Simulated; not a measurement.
# BeH2 (Ibam): Zr_Be, q = 0, part 2 of 2

Aim: the structure, spin and electronic states of Zr_Be in BeH2 (Ibam) with charge 0. The model is a cell of 72 host atoms with 1 Be taken out and 1 Zr put in.

Plane-wave PAW DFT, PBEsol; relaxation and single points of a defect supercell.

So far: Starting point; Relaxation, PBEsol.

### 3. Single point on the relaxed structure

Level of this step: plane-wave PAW DFT, PBEsol; single point of a neutral defect supercell on the structure relaxed with PBEsol.

This run also reports how far each state near the gap is spread.

The input, q0.point/input.yaml:

```yaml
crystal:
  checkpoint: "../q0.relax.run"
  host: checkpoint
basis:
  ecutwfc: 420
  xc_grid: 2
hamiltonian:
  xc: pbesol
kpoints:
  mp_grid: { grid: [1, 1, 1] }
scf:
  occupations: { method: fixed }
  max_iter: 80
output:
  forces: true
  eigenvalues: true
  charged_corrections:
    epsilon: [3.63, 3.74, 3.59]
    static_epsilon: [4.37, 5.16, 5.26]
    defect_position: [0.125, 0.625, 0.875]
  eigenstates: { localisation: true }
  populations: true
  band_densities: [{ bands: [v1, v1] }, { bands: [c1, c1] }]
  write_density: true
  write_potential: true
  volumetric_format: npy
checkpoint:
  read: "../q0.relax.run"
  write: "../q0.point.run"
  compress: false
  write_wavefunctions: false
  write_every: 100000
```

Launch:

```
$ dft run input.yaml --threads 2 --pin off --max-ram 3768MiB --backend cpu --events-out ev --progress --plain --runs-dir out
```

Numbers of over 12 decimals in the logs are rounded to 6 here.

What it wrote:

```text
[...]
crystal.checkpoint: the structure is that of <dir>, a `relax` run, at its step 14: its result, under pbesol at a charge of 0 e; 72 atoms read, 0 with a starting moment; crystal.structure_sha256 for this input is
[...]
Crystal: 72 atoms, lattice volume = 527.207 Å³
Basis set: ecut = 420 eV, 10305 PW (Γ), exchange–correlation on 160×120×144 points (8 copies of the dense FFT grid, shifted against one another)
Bands: 125, of which v1, the nominal top of the filled ones, is band 53 counted from 1 (52 counted from 0)
Symmetry: 1 space group operations
[...]
k-points: 1
[...]
SCF iter   1: F=—  HF=-6957.839868 eV  |F-HF|=—  |Δ(HF+E_count)|=         —  Δρ=4.41e-6  dr2=7.31e-8  ethr=2.18e-10  ⟨swp⟩=3.0  Hψ=262  notcnv=0
[...]
SCF iter   2: F=-6957.839868 eV  HF=-6957.839868 eV  |F-HF|=1.74e-8  |Δ(HF+E_count)|=   2.94e-8  Δρ=2.56e-6  dr2=2.62e-8  ethr=6.89e-11  ⟨swp⟩=7.0  Hψ=390  notcnv=0
SCF 1 converged in 2 iterations: F = -6957.839868 eV  dr2 = 2.62e-8
[...]
SCF converged after 2 iterations
Free energy (F): -6957.839868 eV
[...]
Internal energy: -6957.839868 eV  (E = F + TS)
E sigma→0 (E₀):  -6957.839868 eV
Fermi energy:    2.718266 eV
[...]
--- Forces (eV/Å), atoms counted from 1 ---
  atom   1  Be    -0.00031946     0.00169484    -0.00114970
  atom   2  Be     0.00179045     0.00091886     0.00050371
  [... 2 atoms left out ...]
  atom   5  Zr     0.01433428     0.00070491     0.00437361
  [... 14 atoms left out ...]
  atom  20  Be    -0.00260240    -0.00398898     0.00159894
  [... 7 atoms left out ...]
  atom  28  H     -0.00687705     0.00544494     0.00282176
  [... 4 atoms left out ...]
  atom  33  H     -0.00070774    -0.00212112    -0.00537896
  [... 3 atoms left out ...]
  atom  37  H     -0.00662980    -0.00686316    -0.00169733
  [... 6 atoms left out ...]
  atom  44  H      0.00243867    -0.00072924    -0.00106293
  [... 1 atom left out ...]
  atom  46  H      0.00154104    -0.00457031    -0.00125247
  [... 2 atoms left out ...]
  atom  49  H      0.00154387     0.00587372     0.00284327
  [... 3 atoms left out ...]
  atom  53  H      0.00191069     0.00195657    -0.00126296
  [... 11 atoms left out ...]
  atom  65  H     -0.00231623     0.00109459     0.00032520
  [... 7 atoms left out ...]
  max |Σ_I F_I| component: 9.78e-6 eV/Å
--- Band table (eV) ---
[...]
--- Löwdin populations: 72 sites ---
  site symbol       q [e]
     0     Be      0.5812
     1     Be      0.5837
  [... 2 atoms left out ...]
     4     Zr     11.9835
  [... 14 atoms left out ...]
    19     Be      0.5688
  [... 7 atoms left out ...]
    27      H      1.3615
  [... 4 atoms left out ...]
    32      H      1.3680
  [... 3 atoms left out ...]
    36      H      1.3614
  [... 6 atoms left out ...]
    43      H      1.5246
  [... 1 atom left out ...]
    45      H      1.4987
  [... 2 atoms left out ...]
    48      H      1.4990
  [... 3 atoms left out ...]
    52      H      1.5253
  [... 11 atoms left out ...]
    64      H      1.3676
  [... 7 atoms left out ...]
  spilling = 0.056970 (of n_electrons = 106.000000)
--- Band densities, each state counted as filled ---
  window                                       electrons  max residual (eV)  cut levels
  bands: [v1, v1]                               2.000000            5.1e-10           0
  bands: [c1, c1]                               2.000000             3.7e-5           0
```

It took 2.8 s on 2 threads of Arm Neoverse V2, shared host; peak memory 0.61 GiB; 5.2 s of CPU time.

From eigenstates.tsv, first k-point; energies on the run's zero. The participation number counts the atoms that a state is spread over, of 72; bands count from 0.

```
spin  band  energy (eV)  occupation  participation  largest share on  share
both    47       -0.857        2.00           40.0               H72   0.05
both    48       -0.778        2.00           45.5               H60   0.04
both    49       -0.570        2.00           34.0               H28   0.07
both    50       -0.516        2.00           17.1               H65   0.13
both    51        0.142        2.00           17.4               H34   0.11
both    52        2.718        2.00            8.1               Zr5   0.32
both    53        3.958        0.00            9.0               Zr5   0.30
both    54        4.076        0.00           13.0               Zr5   0.24
both    55        4.370        0.00           15.3               Zr5   0.22
both    56        4.722        0.00           53.9               Zr5   0.06
both    57        4.946        0.00           32.8               Zr5   0.12
```

Under PBEsol at the zone centre alone, the highest filled state is spread over 8 of 72 atoms, and the lowest empty one, 1.24 eV above it, is spread over 9 of 72 atoms.

Löwdin populations of the atoms near the centre, and their excess over far atoms of the same element, which can also hold differences between inequivalent host sites (the log counts sites from 0):

```
atom  distance from the centre (Å)  electrons  excess
 Zr5                          0.52     11.984       -
 H28                          1.54      1.361  -0.228
 H37                          1.54      1.361  -0.228
 H33                          2.19      1.368  -0.221
 H65                          2.19      1.368  -0.222
 H49                          2.29      1.499  -0.090
 H46                          2.29      1.499  -0.090
 H44                          2.34      1.525  -0.065
```

Smooth density of the highest filled band in the bc plane at fractional x = 0.125, through the centre, with atoms of Be and Zr and H within 0.45 Å of it.

Values in Å⁻³, 13 rows by 16 columns, each cell a mean:
```
0.00 0.01 0.01 0.01 0.00 0.03 0.07 0.10 0.07 0.02 0.04 0.00 0.00 0.00 0.00 0.00
0.00 0.00 0.00 0.00 0.00 0.02 0.07 0.18 0.30 0.09 0.05 0.01 0.02 0.01 0.00 0.00
0.00 0.00 0.00 0.00 0.00 0.01 0.02 0.03 0.04 0.10 0.10 0.01 0.02 0.01 0.00 0.00
0.00 0.00 0.00 0.00 0.00 0.00 0.00 0.00 0.02 0.05 0.05 0.01 0.00 0.01 0.00 0.00
0.00 0.00 0.00 0.00 0.00 0.00 0.00 0.01 0.01 0.02 0.02 0.01 0.00 0.00 0.00 0.00
0.00 0.00 0.00 0.00 0.00 0.00 0.00 0.00 0.00 0.00 0.00 0.00 0.00 0.00 0.00 0.00
0.00 0.00 0.00 0.00 0.00 0.00 0.00 0.00 0.00 0.00 0.00 0.00 0.00 0.00 0.00 0.00
0.00 0.00 0.00 0.00 0.00 0.00 0.00 0.00 0.00 0.00 0.00 0.00 0.00 0.00 0.00 0.00
0.00 0.00 0.00 0.00 0.00 0.00 0.00 0.00 0.00 0.00 0.00 0.00 0.00 0.00 0.00 0.00
0.00 0.00 0.00 0.00 0.00 0.00 0.00 0.00 0.00 0.00 0.00 0.00 0.00 0.00 0.00 0.00
0.00 0.00 0.00 0.00 0.00 0.00 0.00 0.00 0.00 0.00 0.00 0.00 0.00 0.00 0.00 0.00
0.00 0.00 0.00 0.00 0.00 0.00 0.00 0.00 0.00 0.00 0.00 0.00 0.00 0.00 0.00 0.00
0.00 0.01 0.02 0.02 0.00 0.01 0.02 0.01 0.00 0.01 0.01 0.00 0.00 0.00 0.00 0.00
```
Columns run along b (8.5 Å), rows up along c (9.6 Å). Atoms in or near the plane, at fractional coordinates: Be at (0.63, 0.37), Zr at (0.56, 0.81), Be at (0.31, 0.02), Be at (0.90, 0.22), H at (0.00, 0.24), H at (0.78, 0.00), H at (0.91, 0.77), H at (0.50, 0.25), H at (0.22, 0.03).

Smooth density of the lowest empty band in the bc plane at fractional x = 0.125, through the centre, with atoms of Be and Zr and H within 0.45 Å of it.

Values in Å⁻³, 13 rows by 16 columns, each cell a mean:
```
0.00 0.00 0.00 0.00 0.00 0.00 0.00 0.00 0.00 0.03 0.03 0.01 0.01 0.01 0.00 0.00
0.00 0.00 0.00 0.00 0.00 0.00 0.00 0.01 0.04 0.15 0.26 0.07 0.00 0.00 0.00 0.00
0.00 0.00 0.00 0.00 0.00 0.00 0.00 0.02 0.14 0.31 0.09 0.02 0.00 0.00 0.00 0.00
0.00 0.00 0.00 0.01 0.01 0.01 0.01 0.00 0.03 0.08 0.05 0.01 0.00 0.00 0.00 0.00
0.00 0.00 0.00 0.00 0.01 0.01 0.01 0.00 0.00 0.01 0.01 0.00 0.00 0.00 0.00 0.00
0.00 0.00 0.00 0.00 0.00 0.00 0.00 0.00 0.00 0.00 0.00 0.00 0.00 0.00 0.00 0.00
0.00 0.00 0.00 0.00 0.00 0.00 0.01 0.01 0.00 0.00 0.00 0.00 0.00 0.00 0.00 0.00
0.00 0.00 0.00 0.00 0.00 0.00 0.00 0.00 0.00 0.00 0.00 0.00 0.00 0.00 0.00 0.00
0.00 0.00 0.00 0.00 0.00 0.00 0.00 0.00 0.00 0.00 0.00 0.00 0.00 0.00 0.00 0.00
0.00 0.00 0.00 0.00 0.00 0.00 0.00 0.00 0.00 0.00 0.00 0.00 0.00 0.00 0.00 0.00
0.00 0.00 0.00 0.00 0.00 0.00 0.00 0.00 0.00 0.00 0.00 0.00 0.00 0.00 0.00 0.00
0.00 0.00 0.00 0.00 0.00 0.00 0.00 0.00 0.00 0.00 0.00 0.00 0.00 0.00 0.00 0.00
0.00 0.00 0.00 0.00 0.00 0.00 0.00 0.00 0.00 0.00 0.00 0.00 0.01 0.01 0.00 0.00
```
Columns run along b (8.5 Å), rows up along c (9.6 Å). Atoms in or near the plane, at fractional coordinates: Be at (0.63, 0.37), Zr at (0.56, 0.81), Be at (0.31, 0.02), Be at (0.90, 0.22), H at (0.00, 0.24), H at (0.78, 0.00), H at (0.91, 0.77), H at (0.50, 0.25), H at (0.22, 0.03).

Valence density in the bc plane at fractional x = 0.125, through the centre, with atoms of Be and Zr and H within 0.45 Å of it. It is the smooth field of the valence electrons, not physical close to the nuclei.

Ten steps, logarithmic in the rise over the least value, from '_' (0.0 e/Å³) to '@' (3.7 e/Å³), each cell a mean:
```
......--++**++==----==----======++**##**==--::::
::....::--------------==**##%%##++++**++==--::::
::....__..........::--++##@@@@@@##++====--::..::
......__________..::--==##@@@@@@%%++--::::......
____........______::----++##%%%%##==------::..__
____....::....__..::--======****++----======--..
..____..::........::======------------==****==::
..______........::----==--::::::------==++++==--
..________..::----------::::..::::::::--======::
....______..::==++++==--::::..........::------::
......____..::==++++==----::::..____..::::--::::
........____::--++++==--------::..__....::--::..
........____..::----------====--::......::::::..
______________........::----==----::::........__
....______..........::::------::------::........
--::..____..::::::::--==++++==----======--::::--
**++--..__..::::::::==++****++==--==++====--==++
##**==..__....::::::==++##**++------======--==**
++++--..__....::::::--==++++--::..::------::==++
----::......::::::----------::..__..::--==------
::........::------====--::..______..::--====--::
..__..::----------======--..______..::--------::
____::--++++==----======--::....::--------::::..
....::==****++==--======--::::::==++++==--::::..
```
Columns run along b (8.5 Å), rows up along c (9.6 Å). Atoms in or near the plane, at fractional coordinates: Be at (0.63, 0.37), Zr at (0.56, 0.81), Be at (0.31, 0.02), Be at (0.90, 0.22), H at (0.00, 0.24), H at (0.78, 0.00), H at (0.91, 0.77), H at (0.50, 0.25), H at (0.22, 0.03).

From the caveats of place-levels on the PBEsol run of this state at the zone centre alone, each cut to its opening words:

- charge 0: its only k-point is the zone centre, where a defect's energies can be off by tenths of an eV or more
- charge 0: its alignment with the host at atomic sites is doubtful: the mean over the far sites moves by +0.1656 eV from their farther parts to their nearer, more than [...]

### 4. Results

```json
{
  "charge": "0",
  "total moment": "none, the run has no spin polarisation",
  "energy gained in the first finished relaxation of this state as set up": "9.83 eV, from the randomly displaced start",
  "largest displacement from the ideal sites": "0.83 Å",
  "neighbours of Zr5": "H 1.90, H 1.90, H 1.95, H 1.96, H 2.17, H 2.17 Å",
  "move of Zr5 off its site": "0.52 Å",
  "highest filled state at the first k-point": "spread over 8 of 72 atoms",
  "lowest empty state at the first k-point": "1.24 eV above it, spread over 9 of 72 atoms"
}
```

What this shows: At charge 0 the cell relaxes by 9.83 eV from its start (a figure that depends in part on that start) in its first finished relaxation; after the last one (PBEsol) atoms stand up to 0.83 Å from the ideal sites; at the first k-point the highest filled state is spread over 8 of 72 atoms and the lowest empty one lies 1.24 eV above it. place-levels (PBEsol) holds charge 0 at 0 μB, and puts (+1/0) at 2.81 eV and (0/−1) at 4.39 eV above the valence top, with a gap of 5.00 eV. The energy fell by 9.826 eV from the randomly displaced start; against the sites as typed, H65 ends farthest off, by 0.83 Å, once the mean shift is taken out. Limits: sampling at the zone centre alone can move energies of charged and open-shell states by tenths of an eV or more in cells of this size; the images are only 8.0 Å apart; PBEsol makes the gap too small and tends to spread out bound carriers.

[Logs are printed without paths, hosts, clocks, repeated set-up lines and the standing remarks that a program may print on its own settings, such as how far it seeks lower states.]

[Hosts, paths, dates, database ids (printed as entryN), source tags and the programs' standing remarks are cut or masked in the printed files.]

[A defect's name tells the site on which it was built; relaxed atoms can leave that site.]

[For some hosts the program warned that the k-mesh of the response run may be too coarse for force constants and the static dielectric constant; such warnings are not shown here.]
